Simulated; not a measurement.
# SiO2 (Stishovite): the dielectric response by several routes

Aim: the electronic dielectric constant of SiO2 (Stishovite) by perturbation theory, a sum over states and the RPA step of G0W0.

Method: linear response on PBE, plane waves, PAW.

**1. The structure**

The structure is tetragonal, space group P4_2/mnm (No. 136). The conventional cell has a = 4.177 Å, b = 4.177 Å, c = 2.665 Å, α = 90.00°, β = 90.00°, γ = 90.00°. Nearest to Si lie 6 O at 1.76 to 1.81 Å. O has 3 Si at 1.76 to 1.81 Å nearest. Farther neighbours and most contacts between anions are not listed.

The cell and positions come from the Crystallography Open Database and are kept as given unless a step says otherwise. The default PAW set here is soft_2. Its files were made with PBE.

**2. Response to a homogeneous field**

ε∞ sets how strongly the crystal screens. Perturbation theory gives it with local fields and without a sum over empty bands.

This step: dielectric response by perturbation theory, PBE, plane waves, PAW.

File input.yaml:

```yaml
crystal:
  lattice:
    - [4.1773, 0.0, 0.0]
    - [0.0, 4.1773, 0.0]
    - [0.0, 0.0, 2.6652]
  atoms:
    - { symbol: Si, position: [0.0, 0.0, 0.0] }
    - { symbol: Si, position: [0.5, 0.5, 0.5] }
    - { symbol: O, position: [0.3059, 0.3059, 0.0] }
    - { symbol: O, position: [0.1941, 0.8059, 0.5] }
    - { symbol: O, position: [0.6941, 0.6941, 0.0] }
    - { symbol: O, position: [0.8059, 0.1941, 0.5] }
kpoints:
  mp_grid: { grid: [6, 6, 8] }
hamiltonian:
  xc: pbe
scf:
  occupations: { method: fixed }
dielectric: {}
```

Started as:

```sh
$ dft run input.yaml --threads 3 --pin off --max-ram 92160MiB --backend cuda --events-out ev --progress --plain --runs-dir out --devices 1 --max-vram 13GiB
```

Numbers of over 12 decimals in the logs are rounded to 6 here.

The log of the run:

```text
GPUs: using 1 of 1 available (devices: 1).
Engine: dft, x86_64-unknown-linux-gnu
Pseudopotentials: kind: paw
Pseudopotential: Si, paw, valence charge 4, recommended cutoff 420 eV (normal), Si.paw
Pseudopotential: O, paw, valence charge 6, recommended cutoff 420 eV (normal), O.paw
Functional definition: PBE
  parameter kappa = 0.804
  parameter beta = 0.066725
  exchange = pbe_x(kappa = kappa, mu = beta*pi^2/3)
  correlation = pbe_c(beta = beta)
device memory: the entry about to start is reckoned to put 1.7 GiB on a device that reports 62.7 GiB free (of which the cap on the GPU budget leaves the run 13.0 GiB)
GPU FFT provider: cuFFT
GPU libraries: cuBLAS 13.8.2, cuFFT 12.4.0, cuSOLVER 12.3.4
Crystal: 6 atoms, lattice volume = 46.507 Å³
Basis set: ecut = 420 eV, 913 PW (Γ), exchange–correlation on 60×60×36 points (8 copies of the dense FFT grid, shifted against one another)
Bands: 22, of which v1, the nominal top of the filled ones, is band 16 counted from 1 (15 counted from 0)
Symmetry: 16 space group operations
k-points: 104 of 288 (irreducible under 2 space group operations, time reversal used)
Non-local potential: Si, projectors of the file, l = 0: 2, l = 1: 2, l = 2: 2
Non-local potential: O, projectors of the file, l = 0: 2, l = 1: 2, l = 2: 1
PAW form: soft (Blöchl's): semilocal exchange-correlation on the pseudo side does not see the compensation charge
PAW one-centre angular grid: Si, 110 points (default); XC on 64 Gauss nodes
PAW one-centre angular grid: O, 110 points (default); XC on 64 Gauss nodes
Initial density: superposition of atomic densities (neutral atoms: chi_scale 0, normalization atom), corrected by the library's trained network
Initial wavefunctions: pseudopotential atomic-orbital guess
GPU buffer pool allocated for 16200 grid points (all kernels)
GPU transforms: local potential and band sums: pruned to the plane-wave sphere, on 27×27×18
Functional: x = pbe(κ = 0.804, μ = 0.219515), c = pbe(β = 0.066725)
SCF iter   1: F=—  HF=-3546.959833 eV  |F-HF|=—  |Δ(HF+E_count)|=         —  Δρ=3.22e-3  dr2=1.72e-3  ethr=1.77e-3  ⟨swp⟩=4.2  Hψ=10827  notcnv=0  defer=413
preconditioner: auto → none  [insulator: Δε(μ)=5.641 eV  Ē_g=18.849 eV  n_scr=10 (ndim 8)  ℏωp=30.8 eV  f_vac=0.000  ε∞_Penn≈3.7]
SCF iter   2: F=—  HF=-3546.960321 eV  |F-HF|=—  |Δ(HF+E_count)|=   4.87e-4  Δρ=1.43e-3  dr2=2.63e-4  ethr=5.39e-6  ⟨swp⟩=2.2  Hψ=4924  notcnv=0  defer=416
SCF iter   3: F=—  HF=-3546.960450 eV  |F-HF|=—  |Δ(HF+E_count)|=   1.30e-4  Δρ=6.08e-4  dr2=4.41e-5  ethr=8.23e-7  ⟨swp⟩=2.1  Hψ=3411  notcnv=0  defer=416
SCF iter   4: F=—  HF=-3546.960487 eV  |F-HF|=—  |Δ(HF+E_count)|=   3.64e-5  Δρ=6.13e-5  dr2=4.84e-7  ethr=1.38e-7  ⟨swp⟩=2.0  Hψ=3712  notcnv=0  defer=386
SCF iter   5: F=—  HF=-3546.960589 eV  |F-HF|=—  |Δ(HF+E_count)|=   1.02e-4  Δρ=8.13e-6  dr2=9.39e-9  ethr=1.51e-9  ⟨swp⟩=2.2  Hψ=3616  notcnv=0  defer=261
SCF iter   6: F=-3546.960589 eV  HF=-3546.960589 eV  |F-HF|=1.46e-10  |Δ(HF+E_count)|=   1.65e-8  Δρ=7.86e-7  dr2=8.76e-11  ethr=1.00e-12  ⟨swp⟩=8.0  Hψ=11926  notcnv=0
SCF 1 converged in 6 iterations: F = -3546.960589 eV  dr2 = 8.76e-11
  greatest PAW one-centre occupation: 0.861 electrons in one spin orbital (limit 2), on the O atom at site 4 (counted from 0), in its partial waves of l = 0
the response reads at least the filled bands of the reference SCF and the lowest empty band at each k-point, and that SCF's band table does not vouch for those bands. The notice of the band table in this run's record says why
device memory: the entry about to start is reckoned to put 0.1 GiB on a device that reports 58.7 GiB free (of which the cap on the GPU budget leaves the run 13.0 GiB)
device memory: the entry about to start is reckoned to put 1.0 GiB on a device that reports 57.8 GiB free (of which the cap on the GPU budget leaves the run 13.0 GiB)
DFPT response loops at Γ: preconditioner auto → none (the input reference at scf.mixing.eps_inf says where Resta's filter doesn't serve); β = 0.50; Broyden in place of MSR1
── the response to a field inside a basis, on 6×6×8 k-points: an SCF that follows is theirs, and a resumed run solves both again ──
device memory: the entry about to start is reckoned to put 0.2 GiB on a device that reports 53.2 GiB free (of which the cap on the GPU budget leaves the run 13.0 GiB)
GPU FFT provider: cuFFT
GPU libraries: cuBLAS 13.8.2, cuFFT 12.4.0, cuSOLVER 12.3.4
Bands: 17, of which v1, the nominal top of the filled ones, is band 16 counted from 1 (15 counted from 0)
k-points: 24 of 288
Initial density: handed on by an earlier stage of this run
Initial wavefunctions: pseudopotential atomic-orbital guess (no wavefunctions were taken with the density)
GPU buffer pool allocated for 16200 grid points (all kernels)
GPU transforms: band sums: pruned to the plane-wave sphere, on 27×27×18
Eigensolver: Dense (24 Hₖ)
SCF iter   1: F=—  HF=-3546.963805 eV  |F-HF|=—  |Δ(HF+E_count)|=         —  Δρ=7.53e-4  dr2=4.04e-5  ethr=1.00e-1
preconditioner: auto → none  [insulator: Δε(μ)=6.196 eV  Ē_g=16.361 eV  n_scr=10 (ndim 8)  ℏωp=30.8 eV  f_vac=0.000  ε∞_Penn≈4.5]
SCF iter   2: F=—  HF=-3546.963818 eV  |F-HF|=—  |Δ(HF+E_count)|=   1.34e-5  Δρ=3.33e-4  dr2=1.04e-5  ethr=1.26e-7
SCF iter   3: F=—  HF=-3546.963826 eV  |F-HF|=—  |Δ(HF+E_count)|=   7.41e-6  Δρ=1.25e-4  dr2=1.97e-6  ethr=3.26e-8
SCF iter   4: F=-3546.963826 eV  HF=-3546.963826 eV  |F-HF|=1.34e-8  |Δ(HF+E_count)|=   2.01e-7  Δρ=1.10e-5  dr2=1.70e-8  ethr=6.16e-9
SCF 1 converged in 4 iterations: F = -3546.963826 eV  dr2 = 1.70e-8
  greatest PAW one-centre occupation: 0.861 electrons in one spin orbital (limit 2), on the O atom at site 3 (counted from 0), in its partial waves of l = 0
device memory: the entry about to start is reckoned to put 0.1 GiB on a device that reports 59.8 GiB free (of which the cap on the GPU budget leaves the run 12.9 GiB)
device memory: the entry about to start is reckoned to put 1.1 GiB on a device that reports 59.7 GiB free (of which the cap on the GPU budget leaves the run 12.9 GiB)
DFPT response loops at Γ: mixed as the last ones told, above
SCF converged after 6 iterations
Free energy (F): -3546.960589 eV
Harris-Foulkes:  -3546.960589 eV  (|F-HF|=1.46e-10)
Internal energy: -3546.960589 eV  (E = F + TS)
E sigma→0 (E₀):  -3546.960589 eV
Fermi energy:    10.614015 eV
--- Per-component energies (eV) ---
  E_band       = 67.129375
  E_kinetic    = 816.392960
  E_local      = -1217.959384  (includes V_loc(G=0)·N_el)
  E_nonlocal   = 236.754934
  E_hartree    = 432.620189
  E_xc         = -412.521406
  E_vxc        = -480.384912  (∫ρ·V_xc dr)
  E_paw        = -1662.067466  (= ΣΔE_a)
  E_vpaw       = -152.924573  (= ΣTr[D̂ρ^β])
  E_aug_tail   = 0.010137  (compensation charges beyond the density's cutoff)
  E_ewald      = -1740.190554
  E_smearing   = -0.000000  (= −TS)
  E_closure    = 0.000000  (closes the sum)
  Σ components = -3546.960589   (vs F -3546.960589, Δ=0.00e0)
--- Band table (eV; the first three rows and the last of 104) ---
  k-point 0: bands = [... 12 lower, 8.1105, 9.7313, 9.7313, 10.6140, 16.2518, 17.3546, 19.1611, 19.1611, ... 2 higher]
  k-point 1: bands = [... 12 lower, 7.3912, 9.5790, 9.5790, 10.4247, 16.9778, 18.4473, 20.0508, 20.0508, ... 2 higher]
  k-point 2: bands = [... 12 lower, 6.2114, 9.0993, 9.0993, 9.8224, 18.1332, 20.5074, 20.8542, 21.9269, ... 2 higher]
  k-point 103: bands = [... 12 lower, 8.8526, 8.8526, 9.0544, 9.0544, 17.8305, 17.8305, 21.6731, 21.6731, ... 2 higher]
--- Dielectric response (ions clamped): 3 representative field directions + reference, inside a basis on a mesh of 288 k-points (Σ response iterations 15) ---
  ε∞ (high-frequency dielectric tensor):
        3.372347     0.000000     0.000000
        0.000000     3.372347     0.000000
        0.000000     0.000000     3.547715
  Born effective charges Z* (e; rows j = field, columns β = displacement):
    site 0:
         3.82037    0.37985    0.00000
         0.37985    3.82037    0.00000
         0.00000    0.00000    4.07373
    site 1:
         3.82037   -0.37985    0.00000
        -0.37985    3.82037    0.00000
         0.00000    0.00000    4.07373
    site 2:
        -1.91018   -0.58773   -0.00000
        -0.58773   -1.91018   -0.00000
         0.00000   -0.00000   -2.03687
    site 3:
        -1.91018    0.58773   -0.00000
         0.58773   -1.91018    0.00000
        -0.00000   -0.00000   -2.03687
    site 4:
        -1.91018   -0.58773   -0.00000
        -0.58773   -1.91018   -0.00000
         0.00000   -0.00000   -2.03687
    site 5:
        -1.91018    0.58773   -0.00000
         0.58773   -1.91018    0.00000
        -0.00000   -0.00000   -2.03687
  Z* charge neutrality: 2.345e-3 e pre-enforcement
  solved inside a basis spanned on kpoints, on 6×6×8 k-points, its susceptibility summed on 8×8×12: ε∞ is read to err by 8.6e-3, Z* by 1.5e-2 e (field_mesh: kpoints solves on kpoints); Z* is corrected for what the basis lacks
```

Wall time 21 s (1 × NVIDIA H100 80GB HBM3 (shared by 6 runs) with 3 threads of AMD EPYC 7R13 (Zen 3), shared host); peak memory 1.3 GiB; 27 s of CPU time.

Numbers from this step:

```
stated error of ε∞ : 0.0086
```

One over ε∞ averages 0.29, somewhat over the quarter of exact exchange in PBE0.

High-frequency dielectric tensor:

```
3.37 0.00 0.00
0.00 3.37 0.00
0.00 0.00 3.55
```

Born effective charge (e), principal values of the symmetric part by kind of site:

```csv
atom,atoms with these values,low,middle,high,mean
Si1,2,3.44,4.07,4.20,3.90
O3,4,-2.50,-2.04,-1.32,-1.95
```

In full for Si1:

```
3.82 0.38 0.00
0.38 3.82 0.00
0.00 0.00 4.07
```

**3. Independent-particle spectrum**

The independent-particle spectrum shows where the oscillator strength lies, before excitons and local fields.

This step: independent-particle optics on PBE, plane waves, PAW.

Changes to input.yaml since step 2:

```diff
@@ -18,2 +18,4 @@
   occupations: { method: fixed }
-dielectric: {}
+  n_extra_bands: 31
+output:
+  optics: { e_range: [0, 25], de: 0.1, sigma: 0.2 }
```

The log of the run:

```text
[...]
GPUs: using 1 of 1 available (devices: 1).
[...]
GPU FFT provider: cuFFT
GPU libraries: cuBLAS 13.8.2, cuFFT 12.4.0, cuSOLVER 12.3.4
Crystal: 6 atoms, lattice volume = 46.507 Å³
Basis set: ecut = 420 eV, 913 PW (Γ)
Bands: 47, of which v1, the nominal top of the filled ones, is band 16 counted from 1 (15 counted from 0)
[... 1 set-up line as in the run before ...]
[...]
k-points: 50 of 288
[...]
GPU buffer pool allocated for 16200 grid points (all kernels)
[...]
SCF iter   1: F=—  HF=-3546.960294 eV  |F-HF|=—  |Δ(HF+E_count)|=         —  Δρ=3.15e-3  dr2=1.58e-3  ethr=1.77e-3  ⟨swp⟩=4.0  Hψ=9055  notcnv=0  defer=1423
[...]
SCF iter   8: F=-3546.960719 eV  HF=-3546.960719 eV  |F-HF|=9.09e-13  |Δ(HF+E_count)|=  8.19e-12  Δρ=6.09e-8  dr2=1.21e-12  ethr=1.00e-12  ⟨swp⟩=10.9  Hψ=15504  notcnv=0
SCF 1 converged in 8 iterations: F = -3546.960719 eV  dr2 = 1.21e-12
[...]
Optics k sum: 0 of 50 k-points
Optics k sum: 3 of 50 k-points
[...]
Optics k sum: 50 of 50 k-points
[...]
SCF converged after 8 iterations
Free energy (F): -3546.960719 eV
[...]
Internal energy: -3546.960719 eV  (E = F + TS)
E sigma→0 (E₀):  -3546.960719 eV
Fermi energy:    10.614037 eV
[...]
--- Band table (eV; the first three rows and the last of 50) ---
  k-point 0: bands = [... 12 lower, 8.1105, 9.7313, 9.7313, 10.6140, 16.2518, 17.3546, 19.1611, 19.1611, ... 27 higher]
  k-point 1: bands = [... 12 lower, 7.3913, 9.5790, 9.5790, 10.4247, 16.9779, 18.4473, 20.0509, 20.0509, ... 27 higher]
  k-point 2: bands = [... 12 lower, 6.2115, 9.0993, 9.0993, 9.8224, 18.1333, 20.5074, 20.8544, 21.9269, ... 27 higher]
  k-point 49: bands = [... 12 lower, 8.8526, 8.8526, 9.0544, 9.0544, 17.8306, 17.8306, 21.6731, 21.6731, ... 27 higher]
```

Wall time 15 s (1 × NVIDIA H100 80GB HBM3 (shared by 6 runs) with 3 threads); peak memory 1.4 GiB.

This step gave:

| Property | Result |
| --- | --- |
| ε∞ without local fields (xx, yy, zz) | 3.442, 3.442, 3.654 |
| electrons in the f-sum (xx, yy, zz) | 21.60, 21.60, 22.20 |
| bands in the explicit sum (the static value is completed to all bands) | 47 |

The sum gives ε∞ = 3.44 and 3.65 without local fields.

The ε₂ has structure finer than the step of the table below, so its rows give means over 1 eV, whole bins alone (the curve runs from 0 to 25 eV). Peaks (eV: height): xx=yy 14.0: 6.44, 15.9: 5.95; zz 12.5: 9.80.

Independent particles, no local fields, Gaussian width 0.2 eV. The ε₂ by photon energy; means over each step:

```csv
photon energy (eV),xx=yy,zz
5,1.3e-5,0
6,0.0190,2.6e-4
7,0.410,0.0173
8,0.672,0.278
9,1.32,1.00
10,2.30,2.14
11,2.34,3.23
12,4.45,7.91
13,4.82,8.06
14,5.52,5.57
15,5.28,5.07
16,5.59,5.04
17,4.30,4.10
18,3.43,3.75
19,2.47,2.79
20,2.25,2.08
21,1.73,1.55
22,1.25,1.10
23,1.09,0.848
24,1.10,0.543
```

Independent particles, no local fields, Gaussian width 0.2 eV. Loss function against photon energy; read off at these points:

```csv
photon energy (eV),xx=yy,zz
5.0,0,0
6.0,5.3e-4,5.4e-6
7.0,0.0211,5.7e-4
8.0,0.0295,0.00560
9.0,0.0409,0.0264
10.0,0.0821,0.0418
11.0,0.0662,0.0462
12.0,0.0879,0.0740
13.0,0.133,0.120
14.0,0.133,0.169
15.0,0.168,0.197
16.0,0.171,0.195
17.0,0.236,0.249
18.0,0.253,0.229
19.0,0.345,0.269
20.0,0.402,0.318
21.0,0.420,0.344
22.0,0.595,0.481
23.0,0.859,0.551
24.0,0.841,0.893
24.3,0.875,1.09
25.0,0.791,1.58
```

Independent particles, no local fields, Gaussian width 0.2 eV. The ε₁ by photon energy:

```csv
photon energy (eV),xx=yy,zz
0,3.37,3.59
1,3.39,3.61
2,3.43,3.65
3,3.50,3.73
4,3.62,3.85
5,3.80,4.02
6,4.12,4.28
7,4.56,4.70
8,4.72,5.52
9,5.44,6.03
10,4.83,6.84
11,5.35,7.45
12,5.61,6.62
13,3.62,1.23
14,2.65,0.829
15,1.87,0.710
16,0.206,-0.452
17,-0.542,-0.648
18,-1.33,-1.60
19,-1.03,-1.53
20,-0.717,-1.51
21,-1.05,-1.45
22,-0.725,-1.04
23,-0.335,-0.907
24,-0.354,-0.559
25,-0.425,-0.275
```

**4. RPA screening from the G0W0 run**

G0W0 replaces the xc potential by the self-energy, built once from these orbitals. Only a window of levels is corrected, while the sums run over the empty bands that the input names.

This step: G0W0 on PBE, plane waves, PAW.

input.yaml, the sections that differ from step 3:

```yaml
kpoints:
  mp_grid: { grid: [4, 4, 6] }
scf:
  occupations: { method: fixed }
gw:
  n_empty_bands: 368
  ecut_chi: 230.0
  qp_bands: [v2, c2]
  qp_kpoints: band_edges
  screening: { model: contour_deformation }
# crystal, hamiltonian: as in step 3
# output: removed
```

The log of the run:

```text
GPUs: using 1 of 1 available (devices: 1).
[...]
GPU FFT provider: cuFFT
GPU libraries: cuBLAS 13.8.2, cuFFT 12.4.0, cuSOLVER 12.3.4
Crystal: 6 atoms, lattice volume = 46.507 Å³
Basis set: ecut = 420 eV, 913 PW (Γ)
Bands: 22, of which v1, the nominal top of the filled ones, is band 16 counted from 1 (15 counted from 0)
[... 1 set-up line as in the run before ...]
[...]
k-points: 24 of 96
[...]
1    18     19.1473    -9.3134    -4.9429   -15.6869  0.8487    20.5877    20.5779  root
[...]
23    15      9.0545   -27.4394     4.6955   -21.0266  0.8055     7.3174     7.3372  root
    23    16      9.0545   -27.4394     4.6955   -21.0266  0.8055     7.3174     7.3372  root
    23    17     17.8307   -11.7729    -4.7650   -18.0596  0.8474    19.3624    19.3524  root
    23    18     17.8307   -11.7729    -4.7650   -18.0596  0.8474    19.3624    19.3524  root
[key lines of the parts left out:]
SCF converged after 6 iterations
Free energy (F): -3546.960825 eV
Fermi energy:    10.614220 eV
```

Wall time 19 s (1 × NVIDIA H100 80GB HBM3 (shared by 6 runs) with 3 threads); peak memory 1.7 GiB.

This step gave:

| Item | Value |
| --- | --- |
| bands summed | 384 |
| RPA ε∞ on this mesh (eigenvalues) | 3.218, 3.218, 3.383 |
| plane waves in the screening matrix | 351 |
| G0W0 gap on the mesh | 8.612 eV |
| k of the valence top | 0, 0, 0 |
| k of the conduction bottom | 0, 0, 0 |
| starting gap on the mesh | 5.638 eV |
| least direct G0W0 gap on the computed points | 8.612 eV |

The gap on the mesh goes from 5.64 eV to 8.61 eV, a correction of +2.97 eV. Between the two edge states, bare exchange in place of the xc potential would open the gap by 11.99 eV, and correlation takes back 9.01 eV.

Mean over the mesh in bins of 0.25 1/Å. Table of static inverse dielectric function, diagonal by length of q+G:

```csv
length of q+G (Å⁻¹),"static inverse dielectric function, diagonal"
0.49,0.336
0.80,0.380
0.98,0.410
1.24,0.456
1.51,0.508
1.74,0.547
1.99,0.593
2.25,0.636
2.49,0.673
2.75,0.713
3.00,0.748
3.25,0.779
3.51,0.807
3.76,0.830
4.00,0.850
4.26,0.868
4.50,0.883
4.74,0.896
5.00,0.909
5.25,0.920
5.50,0.931
5.75,0.940
6.00,0.949
6.25,0.956
6.50,0.963
6.75,0.969
7.00,0.974
7.25,0.978
7.51,0.982
7.70,0.984
```

**5. The values together**

Times are wall times on 1 × NVIDIA H100 80GB HBM3 (shared by 6 runs) with 3 threads of AMD EPYC 7R13 (Zen 3), shared host, good to a factor of about two.

```csv
method,mesh,"ε∞, low",middle,high,mean,time
perturbation theory (local fields and xc kernel),6×6×8 (response on 288 points),3.37,3.37,3.55,3.43,21 s
sum over states (no local fields),6×6×8,3.44,3.44,3.65,3.51,15 s
"RPA with local fields, on the GW mesh",4×4×6,3.22,3.22,3.38,3.27,19 s
```

**6. Summary of results**

```
perturbation theory (local fields and xc kernel) : 3.37, 3.37, 3.55
sum over states (no local fields)                : 3.44, 3.44, 3.65
RPA with local fields, on the GW mesh            : 3.22, 3.22, 3.38
```

**Reading.** Mean Born effective charge: Si1 3.90, O3 -1.95 e. Distinct peaks of the ε₂ (xx=yy) stand at 14.0 and 15.9 eV; the one at 14 eV is strongest. The loss function (xx=yy) has its highest peak at 24.3 eV. The sum without local fields gives 3.51 in the mean against 3.43 by perturbation theory; local fields lower ε∞ and the xc kernel gives part of it back, though the sum also carries the error of its own mesh. The RPA values on the 4×4×6 mesh average 0.95 times those of perturbation theory (means 3.27 and 3.43). Without the xc kernel RPA should lie a little lower, as the mean does. PBE usually puts the gap too low, which tends to raise ε∞. Ions are clamped, so the lattice part of the static constant is not in these numbers.

[Paths, hosts, dates, memory and timing lines, banners, echoed tables and standing remarks are left out of the program output.]

[Logs are printed without paths, hosts, clocks, repeated set-up lines and the standing remarks that a program may print on its own settings, such as how far it seeks lower states.]

[Runs of the session that timed out or met a known fault of the program may be left out.]

[Cells called generated may have been cut or substituted from an entry of the Crystallography Open Database or the Materials Project.]

[Hosts, paths, dates, database ids (printed as entryN), source tags and the programs' standing remarks are cut or masked in the printed files.]
